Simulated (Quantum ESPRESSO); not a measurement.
# RbCl (Fm-3m): phonons by level of theory, part 2 of 4

Wanted: the same phonon run on RbCl (Fm-3m) at several levels.

Quantum ESPRESSO 7.5; DFT LDA, scalar-relativistic, plane waves, PseudoDojo norm-conserving pseudopotentials.

So far. Step 2 (A probe with smearing): A gap of 4.6 eV opens on this mesh, so the crystal is taken as an insulator; the start stands at -1.4 GPa. Step 4 (Ground state): The cell stands at -0.025 GPa, close enough for phonons.

The database entry behind the starting cell differs from later determinations by our own check (about 0.5 % short), so it need not match the best structure at ambient conditions.

### Step 5. Zone-centre response

At q = 0 one unit cell holds all displacements; symmetry groups them into irreducible representations that are solved one by one. The response to a field gives ε∞ and the Born charges, which polar modes need.

File ph.in:

```
phonons
&inputph
   prefix = 'x'
   outdir = './tmp'
   fildyn = 'g.dyn'
   tr2_ph = 1.0d-18
   epsil = .true.
/
0.000000000000 0.000000000000 0.000000000000
```

Launch:

```sh
$ OMP_NUM_THREADS=1 mpirun -n 4 ph.x -nk 4 -in ph.in > ph.out
```

Output:

```text
[banners, grids, parts of the stress and lines that vanish by symmetry left out]
[banner, memory and clock lines left out]
Program PHONON v.7.5

     ./tmp/x.save/

     IMPORTANT: XC functional enforced from input :
     Exchange-correlation= PW
                           (   1   4   0   0   0   0   0)
     Any further DFT definition will be discarded
     Please, verify this is what you really want

     G-vector sticks info

     Reading collected, re-writing distributed wavefunctions in ./tmp/

     Number and degeneracy of irreps per q-point
       N         xq(1)         xq(2)         xq(3)   N irreps
       1   0.000000000   0.000000000   0.000000000       2
        3   3

     Calculation of q =    0.0000000   0.0000000   0.0000000

     phonons

     bravais-lattice index     =            0
     lattice parameter (alat)  =       8.5221  a.u.
     unit-cell volume          =     437.6531 (a.u.)^3
     number of atoms/cell      =            2
     number of atomic types    =            2
     kinetic-energy cut-off    =      56.0000  Ry
     charge density cut-off    =     224.0000  Ry
     convergence threshold     =      1.0E-18
     beta                      =       0.7000
     number of iterations used =            4
     Exchange-correlation= PW
                           (   1   4   0   0   0   0   0)

     celldm(1)=    8.52213  celldm(2)=    0.00000  celldm(3)=    0.00000
     celldm(4)=    0.00000  celldm(5)=    0.00000  celldm(6)=    0.00000

     crystal axes: (cart. coord. in units of alat)
               a(1) = (  0.0000  0.7071  0.7071 )
               a(2) = (  0.7071  0.0000  0.7071 )
               a(3) = (  0.7071  0.7071  0.0000 )

     reciprocal axes: (cart. coord. in units 2 pi/alat)
               b(1) = ( -0.7071  0.7071  0.7071 )
               b(2) = (  0.7071 -0.7071  0.7071 )
               b(3) = (  0.7071  0.7071 -0.7071 )

     Atoms inside the unit cell:

     Cartesian axes

     site n.  atom      mass           positions (alat units)
        1  Rb     85.4678   tau(    1) = (    0.00000    0.00000    0.00000  )
        2  Cl     35.4500   tau(    2) = (    0.70711    0.70711    0.70711  )

     Computing dynamical matrix for
                    q = (   0.0000000   0.0000000   0.0000000 )

     49 Sym.Ops. (with q -> -q+G )

     G cutoff =  412.0832  (  24933 G-vectors)     FFT grid: ( 45, 45, 45)
     number of k points=    16
                       cart. coord. in units 2pi/alat
        k(    1) = (   0.0000000   0.0000000   0.0000000), wk =   0.0092593
        k(    2) = (   0.1178511   0.1178511  -0.1178511), wk =   0.0740741
        k(    3) = (   0.2357023   0.2357023  -0.2357023), wk =   0.0740741
        [... further k-points left out ...]

     PseudoPot. # 1 for Rb read from file:
     ./pseudo/Rb.upf
     Pseudo is Norm-conserving + core correction, Zval =  9.0
     Using radial grid of 2226 points,  6 beta functions with:
                l(1) =   0
                l(2) =   0
                l(3) =   1
                l(4) =   1
                l(5) =   2
                l(6) =   2

     PseudoPot. # 2 for Cl read from file:
     ./pseudo/Cl.upf
     Pseudo is Norm-conserving + core correction, Zval =  7.0
     Using radial grid of 1016 points,  6 beta functions with:
                l(1) =   0
                l(2) =   0
                l(3) =   1
                l(4) =   1
                l(5) =   2
                l(6) =   2

     Mode symmetry, O_h (m-3m)  point group:

     Electric field:
     Dielectric constant
     Born effective charges as d Force / d E

     Atomic displacements:
     There are    2 irreducible representations

     Representation     1      3 modes -  To be done

     Representation     2      3 modes -  To be done

     Alpha used in Ewald sum =   2.2000

     Electric Fields Calculation

      iter #   1   av.it.:   5.8
      thresh= 1.000E-02 alpha_mix =  0.700 |ddv_scf|^2 =  9.871E-08

      iter #   2   av.it.:  11.4
      thresh= 3.142E-05 alpha_mix =  0.700 |ddv_scf|^2 =  1.265E-08

      iter #   3   av.it.:  11.0
      thresh= 1.125E-05 alpha_mix =  0.700 |ddv_scf|^2 =  2.066E-10

      iter #   4   av.it.:  10.9
      thresh= 1.438E-06 alpha_mix =  0.700 |ddv_scf|^2 =  1.251E-11

      iter #   5   av.it.:  10.7
      thresh= 3.537E-07 alpha_mix =  0.700 |ddv_scf|^2 =  3.533E-13

      iter #   6   av.it.:  10.6
      thresh= 5.944E-08 alpha_mix =  0.700 |ddv_scf|^2 =  4.569E-16

      iter #   7   av.it.:  10.7
      thresh= 2.137E-09 alpha_mix =  0.700 |ddv_scf|^2 =  1.797E-17

      iter #   8   av.it.:  10.8
      thresh= 4.239E-10 alpha_mix =  0.700 |ddv_scf|^2 =  9.052E-20

     End of electric fields calculation

          Dielectric constant in cartesian axis

          (       2.521145126      -0.000000000      -0.000000000 )
          (      -0.000000000       2.521145126      -0.000000000 )
          (      -0.000000000      -0.000000000       2.521145126 )

          Effective charges (d Force / dE) in cartesian axis without acoustic sum rule applied (asr)

           atom    1  Rb    Mean Z*:        1.15819
      Ex  (        1.15819       -0.00000        0.00000 )
      Ey  (       -0.00000        1.15819        0.00000 )
      Ez  (        0.00000        0.00000        1.15819 )
           atom    2  Cl    Mean Z*:       -1.15874
      Ex  (       -1.15874       -0.00000        0.00000 )
      Ey  (        0.00000       -1.15874        0.00000 )
      Ez  (        0.00000        0.00000       -1.15874 )

          Effective charges Sum: Mean:       -0.00054
             -0.00054       -0.00000        0.00000
             -0.00000       -0.00054        0.00000
              0.00000        0.00000       -0.00054

          Effective charges (d Force / dE) in cartesian axis with asr applied:
           atom    1  Rb    Mean Z*:        1.15846
      E*x (        1.15846       -0.00000        0.00000 )
      E*y (       -0.00000        1.15846       -0.00000 )
      E*z (        0.00000        0.00000        1.15846 )
           atom    2  Cl    Mean Z*:       -1.15846
      E*x (       -1.15846        0.00000       -0.00000 )
      E*y (        0.00000       -1.15846        0.00000 )
      E*z (       -0.00000       -0.00000       -1.15846 )

     Representation #   1 modes #   1   2   3

     Self-consistent Calculation

      iter #   1   av.it.:   5.9
      thresh= 1.000E-02 alpha_mix =  0.700 |ddv_scf|^2 =  2.360E-07

      iter #   2   av.it.:  11.1
      thresh= 4.858E-05 alpha_mix =  0.700 |ddv_scf|^2 =  4.381E-08

      iter #   3   av.it.:  10.9
      thresh= 2.093E-05 alpha_mix =  0.700 |ddv_scf|^2 =  2.852E-10

      iter #   4   av.it.:  11.1
      thresh= 1.689E-06 alpha_mix =  0.700 |ddv_scf|^2 =  5.582E-12

      iter #   5   av.it.:  11.2
      thresh= 2.363E-07 alpha_mix =  0.700 |ddv_scf|^2 =  3.263E-13

      iter #   6   av.it.:  11.0
      thresh= 5.712E-08 alpha_mix =  0.700 |ddv_scf|^2 =  3.825E-16

[...]
End of self-consistent calculation

     Convergence has been achieved

     Representation #   2 modes #   4   5   6

     Self-consistent Calculation

[...]
iter #   2   av.it.:  11.5
      thresh= 5.220E-05 alpha_mix =  0.700 |ddv_scf|^2 =  3.209E-08

      iter #   3   av.it.:  11.1
      thresh= 1.791E-05 alpha_mix =  0.700 |ddv_scf|^2 =  4.720E-10

      iter #   4   av.it.:  11.4
      thresh= 2.173E-06 alpha_mix =  0.700 |ddv_scf|^2 =  2.155E-11

      iter #   5   av.it.:  11.8
      thresh= 4.643E-07 alpha_mix =  0.700 |ddv_scf|^2 =  1.887E-13

      iter #   6   av.it.:  11.0
      thresh= 4.344E-08 alpha_mix =  0.700 |ddv_scf|^2 =  6.349E-16

      iter #   7   av.it.:  11.0
      thresh= 2.520E-09 alpha_mix =  0.700 |ddv_scf|^2 =  2.532E-17

      iter #   8   av.it.:  11.5
      thresh= 5.032E-10 alpha_mix =  0.700 |ddv_scf|^2 =  8.466E-20

     End of self-consistent calculation

     Convergence has been achieved

     Number of q in the star =    1
     List of q in the star:
          1   0.000000000   0.000000000   0.000000000

          Dielectric constant in cartesian axis

          (       2.521145126      -0.000000000      -0.000000000 )
          (      -0.000000000       2.521145126      -0.000000000 )
          (      -0.000000000      -0.000000000       2.521145126 )

          Effective charges (d Force / dE) in cartesian axis without acoustic sum rule applied (asr)

           atom    1  Rb    Mean Z*:        1.15819
      Ex  (        1.15819       -0.00000        0.00000 )
      Ey  (       -0.00000        1.15819        0.00000 )
      Ez  (        0.00000        0.00000        1.15819 )
           atom    2  Cl    Mean Z*:       -1.15874
      Ex  (       -1.15874       -0.00000        0.00000 )
      Ey  (        0.00000       -1.15874        0.00000 )
      Ez  (        0.00000        0.00000       -1.15874 )

          Effective charges Sum: Mean:       -0.00054
             -0.00054       -0.00000        0.00000
             -0.00000       -0.00054        0.00000
              0.00000        0.00000       -0.00054

          Effective charges (d Force / dE) in cartesian axis with asr applied:
           atom    1  Rb    Mean Z*:        1.15846
      E*x (        1.15846       -0.00000        0.00000 )
      E*y (       -0.00000        1.15846       -0.00000 )
      E*z (        0.00000        0.00000        1.15846 )
           atom    2  Cl    Mean Z*:       -1.15846
      E*x (       -1.15846        0.00000       -0.00000 )
      E*y (        0.00000       -1.15846        0.00000 )
      E*z (       -0.00000       -0.00000       -1.15846 )

     Diagonalizing the dynamical matrix

     q = (    0.000000000   0.000000000   0.000000000 )

 **************************************************************************
     freq (    1) =      -0.014438 [THz] =      -0.481600 [cm-1]
     freq (    2) =      -0.014438 [THz] =      -0.481600 [cm-1]
     freq (    3) =      -0.014438 [THz] =      -0.481600 [cm-1]
     freq (    4) =       3.955050 [THz] =     131.926278 [cm-1]
     freq (    5) =       3.955050 [THz] =     131.926278 [cm-1]
     freq (    6) =       3.955050 [THz] =     131.926278 [cm-1]
 **************************************************************************

     Mode symmetry, O_h (m-3m)  point group:

     freq (   1-   3) =         -0.5  [cm-1]   --> T_1u G_15  G_4- I
     freq (   4-   6) =        131.9  [cm-1]   --> T_1u G_15  G_4- I
```

It took 77 s on 4 MPI ranks of Intel Xeon at 2.70GHz, shared host; 5.1 min of CPU time.

Read from the output:

```yaml
miss_of_the_charge_sum_rule: 5.50e-4 e
largest_acoustic_frequency_at_the_zone_centre_before_the_sum_rule: -0.48 cm⁻¹
highest_optical_zone_centre_mode_no_lo_to_term: 131.9 cm⁻¹
lowest_optical_zone_centre_mode: 131.9 cm⁻¹
mean_high_frequency_dielectric_constant: 2.521
largest_born_charge_in_size_third_of_the_trace: 1.159 e
```

Born charge (rows field, columns displacement), before the sum rule (e), principal values of the symmetric part by kind of site:

```csv
atom,atoms with these values,low,middle,high,mean
Rb1,1,1.16,1.16,1.16,1.16
Cl2,1,-1.16,-1.16,-1.16,-1.16
```

In full for Rb1:

```
1.16 0.00 0.00
0.00 1.16 0.00
0.00 0.00 1.16
```

High-frequency dielectric tensor:

```
2.52 0.00 0.00
0.00 2.52 0.00
0.00 0.00 2.52
```

The acoustic modes at Γ come out as far as 0.5 cm⁻¹ from zero, where they should vanish, a small numerical error; the Born charges miss their sum rule by 5.5e-4 e, which is good.

### Step 6. Zone-centre analysis

A rigid shift of the crystal must cost nothing, but grids and finite bases break this; the acoustic sum rule is imposed before the matrix is diagonalised again. With Born charges the intensities follow, and the static dielectric tensor.

File dynmat.in:

```
&input
   fildyn = 'g.dyn'
   asr = 'simple'
   fileig = 'dynmat.eig'
   lperm = .true.
/
```

Launch:

```sh
$ dynmat.x -in dynmat.in > dynmat.out
```

Output:

```text
[banner, memory and clock lines left out]
Program DYNMAT v.7.5

     Reading Dynamical Matrix from file g.dyn
     ...Force constants read
     ...epsilon and Z* read
     A direction for q was not specified:TO-LO splitting will be absent

     Polarizability (A^3 units)
     multiply by 0.663549 for Clausius-Mossotti correction
         7.850443   -0.000000   -0.000000
        -0.000000    7.850443   -0.000000
        -0.000000   -0.000000    7.850443

     IR activities are in (D/A)^2/amu units

# mode   [cm-1]    [THz]      IR
    1     -0.00   -0.0000    0.0000
    2     -0.00   -0.0000    0.0000
    3     -0.00   -0.0000    0.0000
    4    131.93    3.9551    1.2357
    5    131.93    3.9551    1.2357
    6    131.93    3.9551    1.2357

Electronic dielectric permittivity tensor (relative, adimensional)
         2.521145   -0.000000   -0.000000
        -0.000000    2.521145   -0.000000
        -0.000000   -0.000000    2.521145

 ... with zone-center polar mode contributions
         4.855949   -0.000000    0.000000
        -0.000000    4.855949    0.000000
         0.000000    0.000000    4.855949
```

Wall time 0.67 s (1 thread).

This step gave:

```yaml
mean_static_dielectric_constant: 4.856
```

Unit eigenvectors of the mass-weighted matrix after the sum rule; no LO-TO term. The modes at Γ (shares of kinetic energy by element, %):

| mode | frequency (cm⁻¹) | symmetry | Rb % | Cl % |
| --- | --- | --- | --- | --- |
| 1 | 0.0 | acoustic | 71 | 29 |
| 2 | 0.0 | acoustic | 71 | 29 |
| 3 | 0.0 | acoustic | 71 | 29 |
| 4 | 131.9 | T1u | 29 | 71 |
| 5 | 131.9 | T1u | 29 | 71 |
| 6 | 131.9 | T1u | 29 | 71 |

Displacements in mode 5 (131.9 cm⁻¹), the largest set to 1:
```
Rb1  0.00  0.00 -0.41
Cl2  0.00  0.00  1.00
```

Degenerate modes summed, no LO-TO term. Lines of the infrared spectrum (strongest = 100):

```csv
position (cm⁻¹),lines merged,label,"IR intensity, relative"
132,3,T1u,100
```

Static dielectric tensor (ions relaxed, fixed cell):

```
4.86 0.00 0.00
0.00 4.86 0.00
0.00 0.00 4.86
```

The rule moves no optical mode by more than 0.1 cm⁻¹.

### Step 7. Modes along a direction of q (1 0 0)

A longitudinal polar mode sets up a macroscopic field that stiffens it; the term hangs on the direction from which q goes to zero.

File dynmat.in:

```
&input
   fildyn = 'g.dyn'
   asr = 'simple'
   fileig = 'dynmat.eig'
   q(1) = 1.0
   q(2) = 0.0
   q(3) = 0.0
/
```

Launch:

```sh
$ dynmat.x -in dynmat.in > dynmat.out
```

Output:

```text
[banner, memory and clock lines left out]
Program DYNMAT v.7.5

     Reading Dynamical Matrix from file g.dyn
     ...Force constants read
     ...epsilon and Z* read

     Polarizability (A^3 units)
     multiply by 0.663549 for Clausius-Mossotti correction
         7.850443   -0.000000   -0.000000
        -0.000000    7.850443   -0.000000
        -0.000000   -0.000000    7.850443

     IR activities are in (D/A)^2/amu units

# mode   [cm-1]    [THz]      IR
    1     -0.00   -0.0000    0.0000
    2     -0.00   -0.0000    0.0000
    3     -0.00   -0.0000    0.0000
    4    131.93    3.9551    1.2357
    5    131.93    3.9551    1.2357
    6    183.09    5.4890    1.2357
```

Elapsed: 0.72 s, on 1 thread.

Numbers from this step:

| Item | Value |
| --- | --- |
| highest mode moved by the LO-TO term | 183.1 cm⁻¹ |

Zone-centre frequencies as printed; negative means imaginary. Modes:

```csv
mode,frequency (cm⁻¹)
1,0
2,0
3,0
4,131.9
5,131.9
6,183.1
```

The field moves one mode, from 132 to 183 cm⁻¹; the others stay.

### Step 8. Relaxation, PBE, PseudoDojo NC

Each level has its own equilibrium cell, and frequencies belong to that cell.

The potential files change with the level, under the same file names as before.

This step: DFT PBE, scalar-relativistic, plane waves, PseudoDojo norm-conserving pseudopotentials (Quantum ESPRESSO 7.5).

File relax.in:

```
&control
   calculation = 'vc-relax'
   prefix = 'x'
   outdir = './tmp'
   pseudo_dir = './pseudo'
   tprnfor = .true.
   tstress = .true.
   forc_conv_thr = 2.0d-05
   etot_conv_thr = 1.0d-07
   nstep = 40
/
&system
   ibrav = 0
   nat = 2
   ntyp = 2
   ecutwfc = 70
   occupations = 'fixed'
   nbnd = 10
/
&electrons
   conv_thr = 1.0d-11
   mixing_beta = 0.7
   electron_maxstep = 100
/
&ions
/
&cell
   press_conv_thr = 0.2
/
ATOMIC_SPECIES
 Rb     85.4678  Rb.upf
 Cl     35.4500  Cl.upf
CELL_PARAMETERS angstrom
     0.000000000    3.188852717    3.188852717
     3.188852717    0.000000000    3.188852717
     3.188852717    3.188852717    0.000000000
ATOMIC_POSITIONS crystal
 Rb     0.000000000   0.000000000   0.000000000
 Cl     0.500000000   0.500000000   0.500000000
K_POINTS automatic
 6 6 6 0 0 0
```

Launch:

```sh
$ OMP_NUM_THREADS=1 mpirun -n 4 pw.x -nk 4 -in relax.in > relax.out
```

Output:

```text
[banners, grids, parts of the stress and lines that vanish by symmetry left out]
[banner, memory and clock lines left out]
Program PWSCF v.7.5

[...]
kinetic-energy cutoff     =      70.0000  Ry
     charge density cutoff     =     280.0000  Ry
     scf convergence threshold =      1.0E-11
[...]
energy convergence thresh.=      1.0E-07
     force convergence thresh. =      2.0E-05
     press convergence thresh. =      2.0E-01
     Exchange-correlation= PBE
                           (   1   4   3   4   0   0   0)
[...]
48 Sym. Ops., with inversion, found
[...]
number of k points=    16
[...]
End of self-consistent calculation
[...]
highest occupied, lowest unoccupied level (ev):     1.7231    7.0431
!    total energy              =     -87.08639012 Ry
[...]
convergence has been achieved in  10 iterations
[...]
kinetic-energy cutoff     =      70.0000  Ry
     charge density cutoff     =     280.0000  Ry
     scf convergence threshold =      1.0E-13
[...]
press convergence thresh. =      2.0E-01
     Exchange-correlation= PBE
                           (   1   4   3   4   0   0   0)
[...]
48 Sym. Ops., with inversion, found
[...]
number of k points=    16
[...]
c_bands:  1 eigenvalues not converged
[...]
End of self-consistent calculation
[...]
highest occupied, lowest unoccupied level (ev):     0.7172    5.5555
!    total energy              =     -87.09248206 Ry
[...]
convergence has been achieved in  10 iterations
[...]
atom    1 type  1   force =    -0.00000000    0.00000000    0.00000000
     atom    2 type  2   force =    -0.00000000    0.00000000    0.00000000
     Total force =     0.000000     Total SCF correction =     0.000000
[...]
total   stress  (Ry/bohr**3)                   (kbar)     P=        0.04
[...]
XML data file, charge density, pseudopotentials, collected wavefunctions
```

Run time: 43 s. Hardware: 4 MPI ranks.

The steps of the relaxation:

| step | energy less that of the first step (eV) | largest force (eV/Å) | pressure (GPa) | volume (Å³) |
| --- | --- | --- | --- | --- |
| 1 | 0.0000 | 0.0000 | 3.00 | 64.85 |
| 2 | -0.0174 | 0.0000 | 2.59 | 65.85 |
| 3 | -0.0338 | 0.0000 | 2.17 | 66.96 |
| 4 | -0.0535 | 0.0000 | 1.59 | 68.64 |
| 5 | -0.0730 | 0.0000 | 0.86 | 71.22 |
| 6 | -0.0825 | 0.0000 | 0.12 | 74.46 |
| 7 | -0.0827 | 0.0000 | 0.01 | 75.01 |
| 8 | -0.0827 | 0.0000 | 0.00 | 75.07 |
| 9 | -0.0827 | 0.0000 | 0.00 | 75.07 |
| 10 | -0.0829 | 0.0000 | 0.00 | 75.07 |

```
conventional cell, symmetrised  before  after   change
                         a (Å)   6.378  6.697   +5.0 %
                         b (Å)   6.378  6.697   +5.0 %
                         c (Å)   6.378  6.697   +5.0 %
              volume (Å³/atom)   32.43  37.54  +15.8 %
```

The relaxed structure:

```
Rb Cl
1.0
     0.00000    3.34826    3.34826
     3.34826    0.00000    3.34826
     3.34826    3.34826    0.00000
Rb Cl
1 1
Direct
  0.00000 0.00000 0.00000
  0.50000 0.50000 0.50000
```

Numbers from this step:

```
volume per atom   : 37.54 Å³
pressure          : 0.004 GPa
gap on the k-mesh : 4.838 eV
```

The volume changes by +15.8 % from the cell with which this run began.

### Step 9. Ground state, PBE, PseudoDojo NC

File scf.in:

```
&control
   calculation = 'scf'
   prefix = 'x'
   outdir = './tmp'
   pseudo_dir = './pseudo'
   tprnfor = .true.
   tstress = .true.
/
&system
   ibrav = 0
   nat = 2
   ntyp = 2
   ecutwfc = 58.0
   occupations = 'fixed'
   nbnd = 10
/
&electrons
   conv_thr = 1.0d-12
   mixing_beta = 0.7
   electron_maxstep = 100
/
ATOMIC_SPECIES
 Rb     85.4678  Rb.upf
 Cl     35.4500  Cl.upf
CELL_PARAMETERS angstrom
     0.000000000    3.348263031    3.348263031
     3.348263031    0.000000000    3.348263031
     3.348263031    3.348263031    0.000000000
ATOMIC_POSITIONS crystal
 Rb     0.000000000   0.000000000   0.000000000
 Cl     0.500000000   0.500000000   0.500000000
K_POINTS automatic
 6 6 6 0 0 0
```

Launch:

```sh
$ OMP_NUM_THREADS=1 mpirun -n 4 pw.x -nk 4 -in scf.in > scf.out
```

Output:

```text
[banners, grids, parts of the stress and lines that vanish by symmetry left out]
[banner, memory and clock lines left out]
Program PWSCF v.7.5

[...]
kinetic-energy cutoff     =      58.0000  Ry
     charge density cutoff     =     232.0000  Ry
     scf convergence threshold =      1.0E-12
[...]
Exchange-correlation= PBE
                           (   1   4   3   4   0   0   0)
[...]
48 Sym. Ops., with inversion, found
[...]
number of k points=    16
[...]
End of self-consistent calculation
[...]
highest occupied, lowest unoccupied level (ev):     0.7173    5.5555
!    total energy              =     -87.09243300 Ry
[...]
convergence has been achieved in   9 iterations
[...]
atom    1 type  1   force =     0.00000000    0.00000000    0.00000000
     atom    2 type  2   force =    -0.00000000   -0.00000000    0.00000000
     Total force =     0.000000     Total SCF correction =     0.000000
[...]
total   stress  (Ry/bohr**3)                   (kbar)     P=       -0.09
[...]
XML data file, charge density, pseudopotentials, collected wavefunctions
```

Elapsed: 5.2 s, on 4 MPI ranks; 19 s of CPU time.

This step gave:

```
pressure : -0.009 GPa
```

[end of part 2 of 4]

[Host names and launcher messages were left out of these logs when they were recorded.]

[Logs are printed without paths, hosts, clocks, repeated set-up lines and the standing remarks that a program may print on its own settings, such as how far it seeks lower states.]

[Hosts, paths, dates, database ids (printed as entryN), source tags and the programs' standing remarks are cut or masked in the printed files.]
